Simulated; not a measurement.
# The substitutional impurity Au_C in C (Fd-3m) at charge 0, part 2 of 2

Wanted: the geometry of Au_C at charge 0 in C (Fd-3m), and the states that it brings. We take a cell of 128 host atoms with 1 C taken out and 1 Au put in.

Plane-wave PAW DFT, PBEsol; relaxation and single points of a defect supercell.

So far: The structure; Geometry, PBEsol.

## 3. Single point on the relaxed structure

Level of this step: plane-wave PAW DFT, PBEsol; single point of a neutral defect supercell on the structure relaxed with PBEsol; PAW set soft_1.

The relaxed structure is kept and the sampling changed to a 2×2×2 shifted mesh. This run also reports how far each state near the gap is spread, and the spin density at the nuclei.

The sampling is now a 2×2×2 shifted mesh.

The input, q0_M1.point/input.yaml:

```yaml
crystal:
  checkpoint: "../q0_M1.relax.run"
  host: checkpoint
basis:
  ecutwfc: 420
  xc_grid: 2
hamiltonian:
  xc: pbesol
  pseudopotentials: { kind: paw, paw: { folder: soft_1 }, xc_functional: pbe }
kpoints:
  mp_grid: { grid: [2, 2, 2], shift: [0.5, 0.5, 0.5] }
magnetization:
  spin_polarized: true
  initial_magnetization: 1
  spin_locking: { lock_magnetization: hard }
scf:
  occupations: { method: fermi_dirac, width: 0.01 }
  max_iter: 80
output:
  forces: true
  eigenvalues: true
  charged_corrections:
    epsilon: 5.87
    static_epsilon: 5.87
    defect_position: [0.5, 0.5, 0.5]
  eigenstates: { localisation: true }
  populations: true
  efg: {}
checkpoint:
  read: "../q0_M1.relax.run"
  write: "../q0_M1.point.run"
  compress: false
  write_wavefunctions: false
  write_every: 100000
```

Launch:

```bash
> dft run input.yaml --threads 4 --pin off --max-ram 7536MiB --backend cpu --events-out ev --progress --plain --runs-dir out
```

Numbers of over 12 decimals in the logs are rounded to 6 here.

The log of the run:

```text
[...]
crystal.checkpoint: the structure is that of <dir>, a `relax` run, at its step 13: its result, under pbesol at a charge of 0 e; 128 atoms read, 0 with a starting moment; crystal.structure_sha256 for this input is
Au: output.efg is read without spin–orbit coupling, which moves field gradients at and beside such atoms by some per cent and up to a factor of two; PAW files take it under magnetization.noncollinear and magnetization.spin_orbit
[...]
Crystal: 128 atoms, lattice volume = 718.100 Å³
Basis set: ecut = 420 eV, 14163 PW (Γ), exchange–correlation on 144×144×144 points (8 copies of the dense FFT grid, shifted against one another)
Bands: 392, of which v1, the nominal top of the filled ones, is band 264 counted from 1 (263 counted from 0)
Symmetry: 1 space group operations
[...]
k-points: 4 of 8 (time reversal used)
[...]
Starting moments: Σ|m| = 1 μB on 128 of 128 sites; this step starts from the density that it was given
[...]
SCF iter  13: F=-44320.322645 eV  HF=-44320.322645 eV  |F-HF|=2.02e-9  |Δ(HF+E_count)|=   4.09e-9  Δρ=3.49e-7 (↑3.49e-7 ↓2.89e-7)  dr2=2.68e-9  dr2_m=2.55e-10  M=1.000 μB ∫|m|=1.141 μB  ethr=1.00e-12  ⟨swp⟩=3.0  Hψ=5865  notcnv=0
SCF 1 converged in 13 iterations: F = -44320.322645 eV  dr2 = 2.68e-9
[...]
SCF converged after 13 iterations
Stability checked in part: among states of this total moment the steps that led to this state did not find it unstable. No probe was made; neither looks for a lower state of another moment (fixed_total_moment; see scf.lower_state_search)
Magnetization: 1.0000 μB (264.0000 up, 263.0000 down)
Absolute magnetization: 1.1459 μB (∫|ρ↑−ρ↓|, with the PAW one-centre terms)
[...]
Per-site moments (μB) at R_I (Å): [(-4.261206576315023e-5, 0.634218), (0.000204795, 0.633924), (-1.6592227263393315e-5, 0.633587), [... 125 left out ...]
Free energy (F): -44320.322645 eV
[...]
Internal energy: -44320.319183 eV  (E = F + TS)
E sigma→0 (E₀):  -44320.320914 eV
Entropy (-TS):   -0.003462 eV (-0.027 meV/atom)
Fermi energy:    16.065608 (↑ 16.076632, ↓ 15.964634) eV
[...]
--- Forces (eV/Å), atoms counted from 1 ---
  atom   1  C      0.03684694     0.03687938     0.03536076
  atom   2  C     -0.04222031    -0.04136194    -0.02665753
  [... 50 atoms left out ...]
  atom  53  C     -0.01537212     0.03320534     0.04210757
  atom  54  C      0.08627925     0.28270910     0.00302993
  atom  55  C      0.05003528    -0.17254310    -0.03900021
  [... 21 atoms left out ...]
  atom  77  C      0.03379005    -0.01770256     0.04279259
  atom  78  C      0.27879120     0.08770758    -0.00688100
  atom  79  C     -0.16734002     0.05062451    -0.04053682
  [... 4 atoms left out ...]
  atom  84  C      0.17955690     0.16853274     0.55870742
  atom  85  Au    -0.13092150    -0.12713957    -0.29656003
  atom  86  C     -0.08021428    -0.08651576     0.02162703
  [... 4 atoms left out ...]
  atom  91  C     -0.18709501    -0.00342231     0.08865769
  [... 37 atoms left out ...]
  max |Σ_I F_I| component: 2.67e-5 eV/Å
--- PAW observables at the nuclei: V_zz in 10²¹ V/m², potentials from the cell's mean, atoms counted from 1 ---
  [... 104 lines on atoms farther from the defect left out ...]
  atom  53  C  V_zz =    -0.519059   η = 0.2122   by run symmetry: allowed
            electrostatic potential = -419.779913 V   contact ρ = 860.053007 e/Å³   contact ρ_s (e/Å³): all electrons -0.025551, valence -0.027091
  atom  54  C  V_zz =    -0.376155   η = 0.9756   by run symmetry: allowed
[...]
atom  55  C  V_zz =    -0.408497   η = 0.4453   by run symmetry: allowed
[...]
atom  77  C  V_zz =    -0.517646   η = 0.2118   by run symmetry: allowed
[...]
atom  78  C  V_zz =    -0.371486   η = 0.9979   by run symmetry: allowed
[...]
atom  79  C  V_zz =    -0.406759   η = 0.4449   by run symmetry: allowed
[...]
atom  84  C  V_zz =    -2.065204   η = 0.3303   by run symmetry: allowed
[...]
atom  85  Au V_zz =   -91.824906   η = 0.4907   by run symmetry: allowed
[...]
atom  86  C  V_zz =    -2.743371   η = 0.2035   by run symmetry: allowed
[...]
atom  91  C  V_zz =    -0.461951   η = 0.8102   by run symmetry: allowed
[...]
--- Band table (eV; the first three rows and the last of 8) ---
[...]
[... further k-points left out ...]
--- Löwdin populations: 128 sites ---
  site symbol       q [e]    m [muB]
     0      C      3.9873    -0.0001
     1      C      3.9873     0.0004
  [... 50 atoms left out ...]
    52      C      3.9941    -0.0051
    53      C      4.1591     0.2371
    54      C      3.9975    -0.0068
  [... 21 atoms left out ...]
    76      C      3.9941    -0.0050
    77      C      4.1587     0.2355
    78      C      3.9975    -0.0068
  [... 4 atoms left out ...]
    83      C      4.2412    -0.0332
    84     Au     17.7367     0.1445
    85      C      4.2785     0.1405
  [... 4 atoms left out ...]
    90      C      4.0125     0.0039
  [... 37 atoms left out ...]
  spilling = 0.003554 (of n_electrons = 527.000000)
```

Elapsed: 2.7 min, on 4 threads of Intel Xeon Platinum 8488C (Sapphire Rapids), shared host; peak memory 5.7 GiB; 9.9 min of CPU time.

Reading the cycles: dr2 is the Hartree energy of the density residual (eV), the measure of convergence; HF is the Harris–Foulkes estimate of the energy, which meets the free energy F at convergence.

Under PBEsol at a 2×2×2 shifted mesh the largest force component on this structure is 0.56 eV/Å, so it isn't at rest in these settings.

States next to the filling edge at the first k-point, on the run's own zero (eigenstates.tsv). The participation number counts the atoms that a state is spread over, of 128; bands count from 0.

```tsv
spin	band	energy (eV)	occupation	participation	largest share on	share
down	257	12.636	1.00	117.3	C4	0.01
down	258	12.677	1.00	114.3	C118	0.01
down	259	13.104	1.00	120.0	C1	0.01
down	260	13.565	1.00	118.8	C44	0.01
down	261	13.589	1.00	118.4	C50	0.01
down	262	15.880	1.00	8.7	C86	0.23
down	263	16.426	0.00	9.1	Au85	0.21
down	264	16.569	0.00	11.9	Au85	0.20
down	265	18.419	0.00	116.6	C83	0.02
down	266	18.472	0.00	111.8	C46	0.01
down	267	18.503	0.00	116.2	C43	0.02
up	258	12.667	1.00	114.2	C56	0.01
up	259	13.095	1.00	119.1	C1	0.01
up	260	13.559	1.00	118.5	C44	0.01
up	261	13.575	1.00	117.5	C50	0.01
up	262	15.756	1.00	8.4	C86	0.25
up	263	16.075	0.54	9.1	Au85	0.21
up	264	16.412	0.00	10.8	Au85	0.20
up	265	18.412	0.00	116.7	C83	0.02
up	266	18.465	0.00	110.4	C46	0.01
up	267	18.493	0.00	116.2	C128	0.02
up	268	18.560	0.00	112.8	C95	0.02
```

Valence electrons by atom (Löwdin), nearest atoms first, with the excess over far atoms of the same element, which can also hold differences between inequivalent host sites (the log counts sites from 0):

```tsv
atom	distance from the centre (Å)	electrons	excess
Au85	0.12	17.737	-
C54	1.84	4.159	0.172
C78	1.85	4.159	0.171
C84	1.91	4.241	0.254
C86	1.95	4.278	0.291
C55	2.54	3.998	0.010
C79	2.55	3.998	0.010
C91	2.55	4.013	0.025
```

The largest moments in the atoms' spheres: Au85 0.11, C54 0.10, C78 0.10, C86 0.06, C30 0.01, C102 0.01 μB.

Contact couplings A = (2/3) μ0 ge μB gN μN ρs / (2S h), for each element's most abundant magnetic isotope:

```tsv
atom	isotope	distance from the centre (Å)	contact spin density (e/Å³)	A (MHz)
Au85	197Au	0.12	-2.97	-34.2
C30	13C	3.91	0.134	22.3
C102	13C	3.92	0.133	22.2
C54	13C	1.84	0.103	17.2
C78	13C	1.85	0.103	17.1
C22	13C	3.90	0.0914	15.2
C70	13C	3.90	0.0906	15.1
C118	13C	3.92	0.0837	13.9
C94	13C	3.92	0.0832	13.9
C24	13C	3.90	0.0682	11.4
```

From the caveats of place-levels on the PBEsol run of this state at a 2×2×2 shifted mesh, each cut to its opening words:

- charge 0 (1 μB): its moments are held at its close (magnetization.spin_locking), by a field of 0.010 eV a Bohr magneton, and its energy and levels are of the state that this [...]

## 4. Results

- charge: 0
- total moment: 1.00 μB, locked in the input
- energy gained in the first finished relaxation of this state as set up: 26.83 eV, from the randomly displaced start
- largest displacement from the ideal sites: 0.41 Å
- neighbours of Au85: C 1.87, C 1.87, C 1.91, C 1.91, C 2.48, C 2.49, C 2.49, C 2.49 Å
- move of Au85 off its site: 0.12 Å
- states at the filling edge: filled in part

At charge 0 the cell relaxes by 26.83 eV from its start (a figure that depends in part on that start) in its first finished relaxation; after the last one (PBEsol) atoms stand up to 0.41 Å from the ideal sites. place-levels (PBEsol) holds charge 0 at 1 μB, and puts (+1/0) at 1.46 eV and (0/−1) at 2.71 eV above the valence top, with a gap of 4.02 eV. The energy fell by 26.833 eV from the randomly displaced start; against the sites as typed, C86 ends farthest off, by 0.41 Å, once the mean shift is taken out. Under PBEsol at a 2×2×2 shifted mesh, some levels at the filling edge are filled in part, under a smearing of 0.01 eV. Limits: PBEsol makes the gap too small and tends to spread out bound carriers; spin–orbit coupling, which can matter with heavy atoms, is left out; force components of up to 0.56 eV/Å remain in a run at the final settings.

[Logs are printed without paths, hosts, clocks, repeated set-up lines and the standing remarks that a program may print on its own settings, such as how far it seeks lower states.]

[Hosts, paths, dates, database ids (printed as entryN), source tags and the programs' standing remarks are cut or masked in the printed files.]

[A defect's name tells the site on which it was built; relaxed atoms can leave that site.]

[For some hosts the program warned that the k-mesh of the response run may be too coarse for force constants and the static dielectric constant; such warnings are not shown here.]
